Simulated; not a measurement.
# ESR parameters of ZrVF6

What g values does ZrVF6 have, along which axes, and how far do they hang on the level of theory?

Calculated with an electronic-structure code; DFT, PBE+U, plane-wave PAW, PAW set soft_2, collinear spin, scalar-relativistic.

## 1. The starting structure

The structure is cubic, space group Fm-3m (No. 225). The conventional cell has a = 8.121 Å, b = 8.121 Å, c = 8.121 Å, α = 90.00°, β = 90.00°, γ = 90.00°. Zr has 6 F at 2.00 Å nearest. Nearest to V lie 6 F at 2.06 Å. F has 1 Zr at 2.00 Å and 1 V at 2.06 Å nearest. Farther neighbours and most contacts between anions are not listed.

The structure is an entry of the Crystallography Open Database.

The primitive cell that is run holds one V ion, whose images are parallel to it.

## 2. Spin density and spin-orbit coupling

One collinear run gives the spin density, also at the nuclei; a second pass then couples the two spin channels by spin-orbit coupling for several directions of the moment, which gives orbital moments and direction energies. U = 3 eV on V is meant to offset the tendency of semilocal functionals to spread the spin.

Input file input.yaml:

```yaml
crystal:
  lattice:
    - [0.0, 4.0605, 4.0605]
    - [4.0605, 0.0, 4.0605]
    - [4.0605, 4.0605, 0.0]
  atoms:
    - { symbol: Zr, position: [0.0, 0.0, 0.0] }
    - { symbol: V, position: [0.5, 0.5, 0.5], spin: 3.0 }
    - { symbol: F, position: [0.75425, 0.75425, 0.24575] }
    - { symbol: F, position: [0.24575, 0.24575, 0.75425] }
    - { symbol: F, position: [0.75425, 0.24575, 0.24575] }
    - { symbol: F, position: [0.75425, 0.24575, 0.75425] }
    - { symbol: F, position: [0.24575, 0.75425, 0.75425] }
    - { symbol: F, position: [0.24575, 0.75425, 0.24575] }
magnetization:
  spin_polarized: true
kpoints:
  mp_grid: { grid: [4, 4, 4] }
scf:
  lower_state_search: "off"
  occupations: { method: fermi_dirac, width: 0.01 }
hamiltonian:
  xc: pbe
  hubbard: [{ species: V, l: d, u_eff: 3 }]
output:
  efg:
    contact_densities: true
    quadrupole_moments_barn: { Zr: -0.176, V: -0.052 }
  forces: true
  eigenstates:
    nscf_kmesh: { grid: [4, 4, 4] }
    top_band: c67
    magnetocrystalline_anisotropy:
      directions:
# [... lines on directions and stored grids left out ...]
```

Command:

```
> dft run input.yaml --threads 2 --pin off --max-ram 5120MiB --backend cpu --events-out ev --progress --plain --runs-dir out
```

Numbers of over 12 decimals in the logs are rounded to 6 here.

What it wrote:

```text
[...]
Zr: output.efg is read without spin–orbit coupling, which moves field gradients at and beside such atoms by some per cent and up to a factor of two; PAW files take it under magnetization.noncollinear and magnetization.spin_orbit
Engine: dft, x86_64-unknown-linux-gnu
Pseudopotentials: kind: paw
Pseudopotential: Zr, paw, valence charge 12, recommended cutoff 420 eV (normal), Zr.paw
Pseudopotential: V, paw, valence charge 13, recommended cutoff 420 eV (normal), V.paw
Pseudopotential: F, paw, valence charge 7, recommended cutoff 420 eV (normal), F.paw
Functional definition: PBE
  parameter kappa = 0.804
  parameter beta = 0.066725
  exchange = pbe_x(kappa = kappa, mu = beta*pi^2/3)
  correlation = pbe_c(beta = beta)
Crystal: 8 atoms, lattice volume = 133.896 Å³
Basis set: ecut = 420 eV, 2685 PW (Γ), exchange–correlation on 80×80×80 points (8 copies of the dense FFT grid, shifted against one another)
Bands: 43, of which v1, the nominal top of the filled ones, is band 34 counted from 1 (33 counted from 0)
Symmetry: 48 space group operations
Space group: Fm-3m (ITA 225), of the structure as read, at distance tolerance 5.1e-5 Å
Magnetic group: BNS 225.116 (UNI 1618), of the structure as read, at distance tolerance 5.1e-5 Å
k-points: 8 of 64
Non-local potential: Zr, projectors of the file, l = 0: 3, l = 1: 2, l = 2: 2, l = 3: 2
Non-local potential: V, projectors of the file, l = 0: 3, l = 1: 2, l = 2: 3, l = 3: 1
Non-local potential: F, projectors of the file, l = 0: 2, l = 1: 2, l = 2: 1
PAW form: soft (Blöchl's): semilocal exchange-correlation on the pseudo side does not see the compensation charge
PAW one-centre angular grid: Zr, 590 points (default); XC on 64 Gauss nodes
PAW one-centre angular grid: V, 590 points (default); XC on 64 Gauss nodes
PAW one-centre angular grid: F, 110 points (default); XC on 64 Gauss nodes
Initial density: superposition of atomic densities (chi_scale 0.1, normalization cell, long waves kept (reshape's long-wave potential 0.01 eV rms))
Starting moments: Σ|m| = 3 μB on 1 of 8 sites
Initial wavefunctions: pseudopotential atomic-orbital guess
Functional: x = pbe(κ = 0.804, μ = 0.219515), c = pbe(β = 0.066725)
SCF iter   1: F=—  HF=-11961.835575 eV  |F-HF|=—  |Δ(HF+E_count)|=         —  Δρ=1.13e-1 (↑1.13e-1 ↓6.01e-2)  dr2=4.36e1  dr2_m=1.12e0  M=3.000 μB ∫|m|=3.917 μB  β_m=0.30  ethr=3.10e-3  ⟨swp⟩=6.1  Hψ=2434  notcnv=0
preconditioner: auto → Resta (q_TF=auto, 2.431 Å⁻¹)  ε∞=5.1  [insulator: Δε(μ)=0.107 eV  Ē_g=11.385 eV  σ=0.010 eV  W_gap=0.92  n_scr=26 (ndim 8)  ℏωp=22.9 eV  f_vac=0.214  D(μ)=1.46/eV (n_scr^D=8)  ε∞_Penn≈5.1]
spin=Collinear: Resta preconditioning applied to the charge; magnetization (m = ρ↑ − ρ↓) channel mixes plain (no charge-response kernel on spin).
SCF iter   2: F=—  HF=-11954.973883 eV  |F-HF|=—  |Δ(HF+E_count)|=    6.86e0  Δρ=3.09e-2 (↑3.09e-2 ↓1.80e-2)  dr2=3.18e0  dr2_m=1.88e-1  M=3.000 μB ∫|m|=3.260 μB  β_m=0.30  ethr=3.10e-3  ⟨swp⟩=3.1  Hψ=1592  notcnv=0  defer=42
SCF iter   3: F=—  HF=-11954.965817 eV  |F-HF|=—  |Δ(HF+E_count)|=   8.07e-3  Δρ=2.11e-2 (↑2.11e-2 ↓1.22e-2)  dr2=1.39e0  dr2_m=1.07e-1  M=3.000 μB ∫|m|=3.185 μB  β_m=0.30  ethr=3.10e-3  ⟨swp⟩=2.5  Hψ=890  notcnv=0  defer=41
SCF iter   4: F=—  HF=-11954.880145 eV  |F-HF|=—  |Δ(HF+E_count)|=   8.57e-2  Δρ=1.17e-2 (↑1.17e-2 ↓7.77e-3)  dr2=1.55e-1  dr2_m=7.25e-2  M=3.000 μB ∫|m|=3.126 μB  β_m=0.30  ethr=2.08e-3  ⟨swp⟩=3.4  Hψ=1555  notcnv=0  defer=39
SCF iter   5: F=—  HF=-11955.076147 eV  |F-HF|=—  |Δ(HF+E_count)|=   1.96e-1  Δρ=5.41e-3 (↑5.33e-3 ↓5.41e-3)  dr2=3.52e-2  dr2_m=3.14e-2  M=3.000 μB ∫|m|=3.114 μB  β_m=0.30  ethr=2.31e-4  ⟨swp⟩=2.6  Hψ=1439  notcnv=0  defer=44
Mixer restart at iter 5: flushing history
spin-set hold released at iteration 5 (the charge has settled, or the pull on large starting moments outlasts its swing): the magnetisation degrees of freedom join the quasi-Newton model from the next iteration; the mixer history was flushed
SCF iter   6: F=—  HF=-11955.178651 eV  |F-HF|=—  |Δ(HF+E_count)|=   1.03e-1  Δρ=4.29e-3 (↑4.29e-3 ↓3.97e-3)  dr2=2.36e-2  dr2_m=1.83e-2  M=3.000 μB ∫|m|=3.101 μB  β_m=0.65  ethr=5.25e-5  ⟨swp⟩=2.6  Hψ=779  notcnv=0  defer=44
SCF iter   7: F=—  HF=-11955.298666 eV  |F-HF|=—  |Δ(HF+E_count)|=   1.20e-1  Δρ=6.82e-4 (↑6.82e-4 ↓5.51e-4)  dr2=3.38e-3  dr2_m=1.26e-4  M=3.000 μB ∫|m|=3.074 μB  β_m=0.67  ethr=3.52e-5  ⟨swp⟩=3.6  Hψ=1349  notcnv=0  defer=44
SCF iter   8: F=—  HF=-11955.300819 eV  |F-HF|=—  |Δ(HF+E_count)|=   2.15e-3  Δρ=3.46e-4 (↑3.06e-4 ↓3.46e-4)  dr2=1.33e-3  dr2_m=2.15e-5  M=3.000 μB ∫|m|=3.072 μB  β_m=0.83  ethr=5.04e-6  ⟨swp⟩=3.4  Hψ=1046  notcnv=0  defer=39
SCF iter   9: F=—  HF=-11955.302472 eV  |F-HF|=—  |Δ(HF+E_count)|=   1.65e-3  Δρ=9.20e-5 (↑6.68e-5 ↓9.20e-5)  dr2=3.44e-5  dr2_m=2.51e-6  M=3.000 μB ∫|m|=3.070 μB  β_m=0.92  ethr=1.98e-6  ⟨swp⟩=2.8  Hψ=1069  notcnv=0  defer=39
SCF iter  10: F=—  HF=-11955.302441 eV  |F-HF|=—  |Δ(HF+E_count)|=   3.08e-5  Δρ=7.43e-5 (↑7.43e-5 ↓5.05e-5)  dr2=1.28e-5  dr2_m=3.15e-7  M=3.000 μB ∫|m|=3.070 μB  β_m=0.81  ethr=5.13e-8  ⟨swp⟩=2.0  Hψ=1164  notcnv=0  defer=39
SCF iter  11: F=—  HF=-11955.302435 eV  |F-HF|=—  |Δ(HF+E_count)|=   5.75e-6  Δρ=2.52e-5 (↑1.55e-5 ↓2.52e-5)  dr2=1.07e-6  dr2_m=1.20e-7  M=3.000 μB ∫|m|=3.070 μB  β_m=0.81  ethr=1.92e-8  ⟨swp⟩=2.0  Hψ=1119  notcnv=0  defer=39
SCF iter  12: F=-11955.302434 eV  HF=-11955.302434 eV  |F-HF|=1.61e-7  |Δ(HF+E_count)|=   1.17e-6  Δρ=4.31e-6 (↑2.19e-6 ↓4.31e-6)  dr2=3.95e-8  dr2_m=4.53e-9  M=3.000 μB ∫|m|=3.070 μB  ethr=1.49e-10  ⟨swp⟩=12.8  Hψ=4659  notcnv=0
SCF 1 converged in 12 iterations: F = -11955.302434 eV  dr2 = 3.95e-8
  greatest PAW one-centre occupation: 1.001 electrons in one spin orbital (limit 2), on the V atom at site 1 (counted from 0), in its partial waves of l = 1
NSCF: frozen V_eff on 8 k-points
Magnetocrystalline anisotropy: 0 of 8 k-points coupled
Magnetocrystalline anisotropy: 8 of 8 k-points coupled
WARN: output.eigenstates.magnetocrystalline_anisotropy: its error can be most of it. The directions' energies differ by 5.74e-10 eV, and taking the induced magnetisation to first order in the spin–orbit coupling leaves an estimated error of 7.54e-8 eV. Compare self-consistent runs with magnetization.spin_orbit
SCF converged after 12 iterations
Magnetization: 3.0000 μB (35.0000 up, 32.0000 down)
Absolute magnetization: 3.0713 μB (∫|ρ↑−ρ↓|, with the PAW one-centre terms)
Spin contamination: 0.0035 ħ² per cell (⟨S²⟩ above its minimum at these occupations)
Per-site moments (μB) at R_I (Å): [(0.020383, 0.823241), (2.236144, 0.851715), (0.00501879, 0.823241), (0.00501879, 0.823241), (0.00501879, 0.823241), (0.00501879, 0.823241), (0.00501879, 0.823241), (0.00501879, 0.823241)]
Free energy (F): -11955.302434 eV
Harris-Foulkes:  -11955.302434 eV  (|F-HF|=1.61e-7)
Internal energy: -11955.302434 eV  (E = F + TS)
E sigma→0 (E₀):  -11955.302434 eV
Fermi energy:    5.643303 eV
[...]
--- Forces (eV/Å), atoms counted from 1 ---
  atom   1  Zr    -0.00000000     0.00000000    -0.00000000
  atom   2  V      0.00000000     0.00000000     0.00000000
  atom   3  F     -0.00000000     0.00000000    -0.27541951
  atom   4  F      0.00000000     0.00000000     0.27541951
  atom   5  F      0.27541951    -0.00000000    -0.00000000
  atom   6  F     -0.00000000    -0.27541951    -0.00000000
  atom   7  F     -0.27541951     0.00000000     0.00000000
  atom   8  F      0.00000000     0.27541951     0.00000000
  max |Σ_I F_I| component: 1.68e-16 eV/Å
--- PAW observables at the nuclei: V_zz in 10²¹ V/m², potentials from the cell's mean, atoms counted from 1 ---
  atom   1  Zr V_zz =    +0.000000   η = 0.0000   by run symmetry: forbidden   C_q = -0.0000 MHz
            electrostatic potential = -5915.912621 V   contact ρ = 490529.227841 e/Å³   contact ρ_s (e/Å³): all electrons -0.371220, valence -0.322866
  atom   2  V  V_zz =    -0.000000   η = 0.0000   by run symmetry: forbidden   C_q = +0.0000 MHz
            electrostatic potential = -2686.370064 V   contact ρ = 65986.494590 e/Å³   contact ρ_s (e/Å³): all electrons -3.099520, valence +1.285404
[...]
atom   5  F  V_zz =    +6.483210   η = 0.0000   by run symmetry: allowed
            electrostatic potential = -734.400987 V   contact ρ = 3126.727481 e/Å³   contact ρ_s (e/Å³): all electrons -0.066145, valence -0.061986
  atom   6  F  V_zz =    +6.483210   η = 0.0000   by run symmetry: allowed
            electrostatic potential = -734.400987 V   contact ρ = 3126.727481 e/Å³   contact ρ_s (e/Å³): all electrons -0.066145, valence -0.061986
  atom   7  F  V_zz =    +6.483210   η = 0.0000   by run symmetry: allowed
            electrostatic potential = -734.400987 V   contact ρ = 3126.727481 e/Å³   contact ρ_s (e/Å³): all electrons -0.066145, valence -0.061986
  atom   8  F  V_zz =    +6.483210   η = 0.0000   by run symmetry: allowed
            electrostatic potential = -734.400987 V   contact ρ = 3126.727481 e/Å³   contact ρ_s (e/Å³): all electrons -0.066145, valence -0.061986
--- Band table (eV; the first three rows and the last of 16) ---
[...]
Occupation matrices written to <dir>
```

The job ended after 73 s (2 threads of Intel Xeon Platinum 8259CL at 2.50GHz (Skylake/Cascade Lake), shared host; peak memory 0.64 GiB; 2.4 min of CPU time).

The cell carries 3.00 μB, S = 3/2 on each ion. V (atom 2) has 6 F at 2.06 Å round it and 2.24 μB in its sphere.

From the anisotropy table, summed over the spheres:

```csv
direction,energy (meV),orbital moment (μB),on atom 2 (μB)
[1 0 0],0.0000,-0.0456,-0.0456
[0 1 0],0.0000,-0.0456,-0.0456
[0 0 1],0.0000,-0.0456,-0.0456
[1 1 0],0.0000,-0.0456,-0.0456
[1 0 1],0.0000,-0.0456,-0.0456
[0 1 1],0.0000,-0.0456,-0.0456
[1 1 1],0.0000,-0.0456,-0.0456
```

With g(n) = 2.0023 + L(n)/S, L and S summed over the cell's ions (S = 3/2), fitted to a symmetric tensor and averaged over the point group, the principal values are:

g = 1.9719, isotropic.

The direction energies per ion, fitted to a tensor and divided by S(S − 1/2), give D = 0.

Contact couplings, A_iso = (4μ₀/3h) μB g_N μN ρ_s(0)/2S, with the ion's S:

```csv
atom,nucleus,atoms with this value,A_iso (MHz)
2,⁵¹V,1,-180.0
3,¹⁹F,6,-13.7
1,⁹¹Zr,1,7.6
```

The ion's own value rests on core polarisation and comes out too small in this program at this level.

## 3. Levels and settings side by side

No level is known beforehand to be right for these quantities, so the functional, U and numerical settings are varied. All functionals run on PAW datasets made for PBE.

Times are on 2 threads of Intel Xeon Platinum 8259CL at 2.50GHz (Skylake/Cascade Lake), shared host.

```csv
run,mesh,time,moment (μB),g₁,g₂,g₃,D (MHz),A_iso ⁵¹V (MHz),A_iso ¹⁹F (MHz)
PBE+U V 3 eV,4×4×4,73 s,3.00,1.9719,1.9719,1.9719,0,-180.0,-13.7
PBE,4×4×4,73 s,3.00,1.9718,1.9718,1.9718,0,-176.3,-13.6
PBE+U V 4 eV,4×4×4,75 s,3.00,1.9717,1.9717,1.9717,0,-180.5,-13.7
"PBE+U V 3 eV, 50 % more empty bands",4×4×4,77 s,3.00,1.9719,1.9719,1.9719,0,-180.0,-13.7
PBEsol+U V 3 eV,4×4×4,75 s,3.00,1.9687,1.9687,1.9687,0,-174.5,-20.9
```

## 4. What came out

* spin: S = 3/2 on V (as for V²⁺ d³), 6 F at 2.06 Å
* g: 1.9719 (isotropic)
* D: 0
* A_iso on V, atom 2: -180.0 MHz (⁵¹V)
* A_iso on F, atom 3: -13.7 MHz (¹⁹F), unsettled: -20.9 to -13.6 over the runs
* A_iso on Zr, atom 1: 7.6 MHz (⁹¹Zr), unsettled: 6.9 to 12.0 over the runs

As a paramagnet of local spins, ZrVF6 has S = 3/2 on each ion and g = 1.9719 (isotropic), with D = 0 by symmetry (PBE+U V 3 eV); the run puts the contact coupling on V at -180 MHz. The shift is negative: in a shell less than half full the orbital moment opposes the spin. The mean g shift is -0.031 at U = 0 eV, -0.030 at U = 3 eV and -0.031 at U = 4 eV. The run with 50 % more empty bands moves g by less than 0.0001. Over the levels the principal g values move by up to 0.0032. Orbital moments are counted in the atomic spheres alone. The contact coupling of a d ion comes from core polarisation, which the runs underestimate, at times by more than half, by the functional and perhaps by the program's treatment of the core; the orbital part of the hyperfine coupling isn't included. The parallel pattern is a device, not a claim about the crystal's order. In it the couplings also hold the fields sent by neighbouring ions, which cancel in part in other patterns, so they aren't those of a dilute ion.

[Logs are printed without paths, hosts, clocks, repeated set-up lines and the standing remarks that a program may print on its own settings, such as how far it seeks lower states.]

[Hosts, paths, dates, database ids (printed as entryN), source tags and the programs' standing remarks are cut or masked in the printed files.]

[A later check with an all-electron program, on Mn²⁺ in one crystal, gave about the same coupling, so for Mn the shortfall against experiment is probably not the program's treatment of the core; other ions were not checked so.]
